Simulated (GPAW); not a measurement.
# Calculated records

### Core-hole calculation of the B K edge in B on a N site in Li4NCl

The cell holds 18 atoms: 3 Cl, 1 B, 2 N and 12 Li. Its edges and angles: a = 6.272 Å, b = 6.272 Å, c = 6.852 Å, α = 107.8°, β = 98.8°, γ = 60.0°. It derives from Li4NCl. B on a N site, neutral, in a 18-site supercell of Li4NCl, atoms relaxed.

```yaml
method: X-ray absorption from dipole matrix elements to empty bands, plane-wave PAW PBE (and 2 further levels or steps)
program: GPAW 26.7.0
settings_of_one_run: absorber element B, edge K, core hole XCH, cutoff 450 eV, 3×3×2 k-mesh, smearing width 0.1 eV, charge keyword -1 e, hole distance 6.272 Å, k mesh spectrum 4×4×3, empty bands 105, core width tabulated 0.0647 eV
cost: 7 runs, 8.6 min in all on 4 MPI ranks of Intel Xeon Platinum 8488C (Sapphire Rapids), shared host (the runs of this entry)
notes: The first peak sits at the Fermi energy, where the partly filled level is cut, so its height is uncertain. The holes are only 6.3 Å apart, so the shape is probably not converged with cell size; no larger cell was run here. The mesh is coarse (0.32 Å⁻¹ between points), so small maxima may be mesh ripples.
absorber_and_edge: B K, atom 4 of the ground-state input (counted from 1)
surroundings: 2 Li at 2.15 Å and 6 Li at 2.21 Å (distorted cubic; the defect atom itself)
highest_intensity_below_16_ev: 0.1 eV above the zero, height 1.91
photon_energy_of_the_zero_with_the_added_terms: 185.6 eV (raw 191.2 eV; uncertain by a few eV)
```

The B K edge of atom 4, with 2 Li at 2.15 Å and 6 Li at 2.21 Å (distorted cubic; the defect atom itself), has its highest intensity of the first 16 eV at 0.1 eV above the zero, near 186 eV in photon energy (uncertain by a few eV), 1.9 times the mean level of the first 20 eV (Gaussian full width 0.9 eV up to 4 eV, rising linearly to 3.5 eV at 25 eV). The Li K spectra of the 2 sites differ in shape by up to 22 % r.m.s. after the best shift, and their zeros spread over 0.59 eV.

[Logs are printed without paths, hosts, clocks, repeated set-up lines and the standing remarks that a program may print on its own settings, such as how far it seeks lower states.]

[Hosts, paths, dates, database ids (printed as entryN), source tags and the programs' standing remarks are cut or masked in the printed files.]

[Lists of maxima count a maximum above −3 eV only where it reaches 4 % of the highest in the window and stands out from its surroundings by 2 % of it (1.5 % where it reaches 55 %); shoulders and weaker maxima are passed over, and of the rest the first, up to two pre-edge ones and the few strongest are named.]
